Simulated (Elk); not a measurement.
# The electronic dielectric constant of cubic boron nitride from Penn's one-gap model

The electronic dielectric constant of cubic boron nitride sets its refractive index at photon energies well below the gap but well above the lattice vibrations, and it sets how strongly the electrons screen a charged dopant. Penn's model estimates it from the electron density and one average gap. The strongest peak of the absorptive part $\varepsilon_2$ is an obvious candidate for that gap. Two questions follow: what dielectric constant this choice gives, and what gap the model would need to match a full sum over transitions. The first attempt below contains an error, which is found and corrected further on.

## From the absorption spectrum to one gap

The Kramers-Kronig relation at zero frequency and the f-sum rule for the valence electrons are

$$\varepsilon_1(0)=1+\frac{2}{\pi}\int_0^\infty\frac{\varepsilon_2(\omega)}{\omega}\,d\omega,\qquad \int_0^\infty\omega\,\varepsilon_2(\omega)\,d\omega=\frac{\pi}{2}\,\omega_p^2 .$$

The first approximation is to count all valence electrons, and only these, in $\omega_p$. The second is to put their whole strength at one energy $E_P$. The sum rule then fixes the height of the single line, and

$$\varepsilon=1+\left(\frac{\hbar\omega_p}{E_P}\right)^2 .$$

The third approximation is Penn's band structure: nearly free electrons with the same gap everywhere on a spherical zone boundary of radius $k_F$. His approximate evaluation of the response multiplies the second term by a factor $A$:

$$\varepsilon_{\mathrm{Penn}}=1+A\left(\frac{\hbar\omega_p}{E_P}\right)^2,\qquad A=1-x+\frac{x^2}{3},\qquad x=\frac{E_P}{4E_F}.$$

Read backwards with $A=1$, the one-line formula defines an average gap for any spectrum. Dividing the two integrals gives, with $E=\hbar\omega$,

$$E_P^2=\frac{\int E\,\varepsilon_2\,dE}{\int \varepsilon_2\,dE/E},$$

which is a mean of $E^2$ with weight $\varepsilon_2/E$.

| quantity | symbol | value | unit | origin |
| --- | --- | --- | --- | --- |
| volume of the cell | $V$ | 11.81 | Å³ | from the cell |
| valence electrons in the cell: 1 B × 3 + 1 N × 5 | $N$ | 8 | – | counted from the periodic table |
| origin of the cell | $\text{cell}$ | measured (diffraction) | – | structure |
| k-point mesh of the calculation | $\mathbf{k}$ | 22×22×22 | – | setting of the run |
| Lorentzian broadening of the spectrum | $\eta$ | 0.1 | eV | setting of the run |
| photon energy of the highest peak of ε₂ | $E_2$ | 12.05 | eV | computed [1] |
| least direct gap | $E_{g}^{dir}$ | 8.785 | eV | computed [2] |
| electronic dielectric constant, sum over all computed transitions | $\varepsilon_\infty$ | 4.707 | – | computed [1] |

[1] Computed: Elk 11.2.3, DFT, PBEsol, all-electron APW+lo, Dirac cores, scalar-relativistic bands, independent-particle optical response without local fields.

[2] Computed: Elk 11.2.3, DFT, PBEsol, all-electron APW+lo, Dirac cores, scalar-relativistic bands, ground state.

Constants: $\hbar^2/2m_0$ = 3.81 eV Å²; $e^2/4\pi\varepsilon_0$ = 14.4 eV Å.

The starting structure was taken from the Crystallography Open Database. The peak energy, the direct gap and the reference dielectric constant are computed values.

## First pass

Boron brings three valence electrons and nitrogen five, an average of four per atom. With the volume of 11.81 Å³, the plasma energy is

$$\hbar\omega_p=\sqrt{8\pi n\,\frac{e^2}{4\pi\varepsilon_0}\,\frac{\hbar^2}{2m_0}}=\sqrt{8\pi\times\frac{4}{11.81}\times14.4\times3.81}=21.61\ \text{eV}.$$

The factor $A$ needs the Fermi energy, and so the density of the valence electrons:

$$n=\frac{N}{V}=\frac{8}{11.81}=0.6774\ \text{Å}^{-3},$$

$$k_F=(3\pi^2n)^{1/3}=(3\pi^2\times0.6774)^{1/3}=2.717\ \text{Å}^{-1},$$

$$E_F=\frac{\hbar^2k_F^2}{2m_0}=3.81\times2.717^2=28.13\ \text{eV}.$$

With the peak energy $E_2=12.05$ eV in the place of $E_P$,

$$x=\frac{12.05}{4\times28.13}=0.1071,\qquad A=1-0.1071+\frac{0.1071^2}{3}=0.8967,$$

$$\varepsilon_{\mathrm{Penn}}=1+0.8967\left(\frac{21.61}{12.05}\right)^2=3.884 .$$

## A check on the density

The plasma energy and the Fermi energy describe the same electron gas, so they must imply the same density. Solving the plasma formula for $n$ with 21.61 eV gives about 0.34 Å⁻³, half of the 0.6774 Å⁻³ used for $k_F$. In terms of volume, one electron has about 3 Å³ in the first case and about 1.5 Å³ in the second.

The factor of two is the number of atoms in the cell. The plasma energy was worked with the electrons of one average atom, but 11.81 Å³ is the volume of the cell with both atoms. Count and volume must refer to the same cell, which holds eight valence electrons. The Fermi energy, $x$ and $A$ were worked with the right density and stand.

## The corrected values

The plasma energy becomes

$$\hbar\omega_p=\sqrt{8\pi\times0.6774\times14.4\times3.81}=30.56\ \text{eV}.$$

A single line at the peak energy gives

$$\varepsilon_{1\mathrm{osc}}=1+\left(\frac{30.56}{12.05}\right)^2=7.432,$$

and Penn's factor lowers this to

$$\varepsilon_{\mathrm{Penn}}=1+0.8967\left(\frac{30.56}{12.05}\right)^2=6.767 .$$

For the second question, the computed $\varepsilon_\infty=4.707$ is put into the one-line formula:

$$E_P=\frac{\hbar\omega_p}{\sqrt{\varepsilon_\infty-1}}=\frac{30.56}{\sqrt{4.707-1}}=15.87\ \text{eV},\qquad \frac{E_P}{E_g^{dir}}=\frac{15.87}{8.785}=1.81 .$$

This is the gap for $A=1$. If Penn's factor is kept, the right-hand side is multiplied by $\sqrt{A}$, and the required gap falls to roughly 15 eV.

| step | symbol | value | unit |
| --- | --- | --- | --- |
| valence-electron density | $n$ | 0.6774 | 1/Å³ |
| free-electron plasma energy | $\hbar\omega_p$ | 30.56 | eV |
| Fermi wavenumber of the valence electrons | $k_F$ | 2.717 | 1/Å |
| free-electron Fermi energy | $E_F$ | 28.13 | eV |
| ratio of gap to four Fermi energies | $x$ | 0.1071 | – |
| Penn's correction factor | $A$ | 0.8967 | – |
| one-oscillator estimate | $\varepsilon_{1\mathrm{osc}}$ | 7.432 | – |
| Penn's estimate | $\varepsilon_{\mathrm{Penn}}$ | 6.767 | – |
| average gap that reproduces the computed dielectric constant with one oscillator | $E_P$ | 15.87 | eV |
| that average gap over the least direct gap | $E_P/E_g^{dir}$ | 1.81 | – |

## Against the full sum over transitions

| quantity | estimate | reference | unit | estimate less reference |
| --- | --- | --- | --- | --- |
| dielectric constant by Penn's model, against the program's sum over transitions (independent particles, no local fields) | 6.767 | 4.707 (a) | – | +2.06 (+44 %) |
| average gap against the position of the highest ε₂ peak | 15.87 | 12.05 (a) | eV | +3.82 (+32 %) |

(a) Full calculation, as in [1].

The reference is a density-functional calculation with the PBEsol functional, summed over independent transitions without local fields; it is not a measurement. Penn's estimate exceeds it by 2.06, or 44 %. The faulty 3.884 of the first pass lies closer to the reference, but only by accident: the halved density more than offsets the model's own overestimate. For the refractive index, the square root of $\varepsilon$, that is an excess of about 20 %. The second row expresses the same failure as an energy and is no independent test, because 15.87 eV was obtained from the reference itself.

The peak and the reference come from the same band structure, so the miss measures the one-gap picture and not the functional. Two numerical causes are too small to explain it:

- **Peak position.** On a finite mesh with narrow broadening, the highest point of $\varepsilon_2$ can move by some tenths of an eV. Since $\varepsilon-1$ varies nearly as $E_P^{-2}$, a shift of 0.3 eV changes the estimate by about 0.3. Closing the miss would take a shift of about 3 eV.
- **Missing high bands.** The reference sum ends with the highest empty band of the run. The lost part is small, and restoring it would raise the reference and narrow the miss slightly.

## What the miss says about boron nitride

The highest peak lies well below the centre of the optical strength. Part of the reason is the pair of nitrogen 2s-like electrons, which lie far below the upper valence bands. The model lets them respond at 12.05 eV like the other six, although they respond little at low frequency. If they did not respond at all, $\varepsilon-1$ would lose about a quarter, roughly 1.4, with $A$ held fixed. This argued estimate covers at most about two thirds of the miss. The rest must come from the upper valence electrons, much of whose strength also lies above the peak.

The static response of cubic boron nitride is therefore set by a broad range of transitions and not by its absorption edge. The fundamental gap is indirect and contributes nothing to a spectrum of vertical transitions, and even the least direct gap is far below the average. Penn's formula remains useful here for turning a known dielectric constant into an average gap. With the strongest peak as its input, it overestimates the screening too much for design work.

Wall times in the study that this comes from, which may hold more runs than are used here (Elk, PBEsol, LAPW, BN, 2 atoms, k-mesh 22×22×22), all on 4 threads of Intel Xeon Platinum 8259CL at 2.50GHz (Skylake/Cascade Lake), shared host:

| run | wall time |
| --- | --- |
| SCF | 78 s |
| independent-particle spectrum | 26 s |

Each time is that of one step. Some steps read the files of earlier runs, which need not all be listed here.
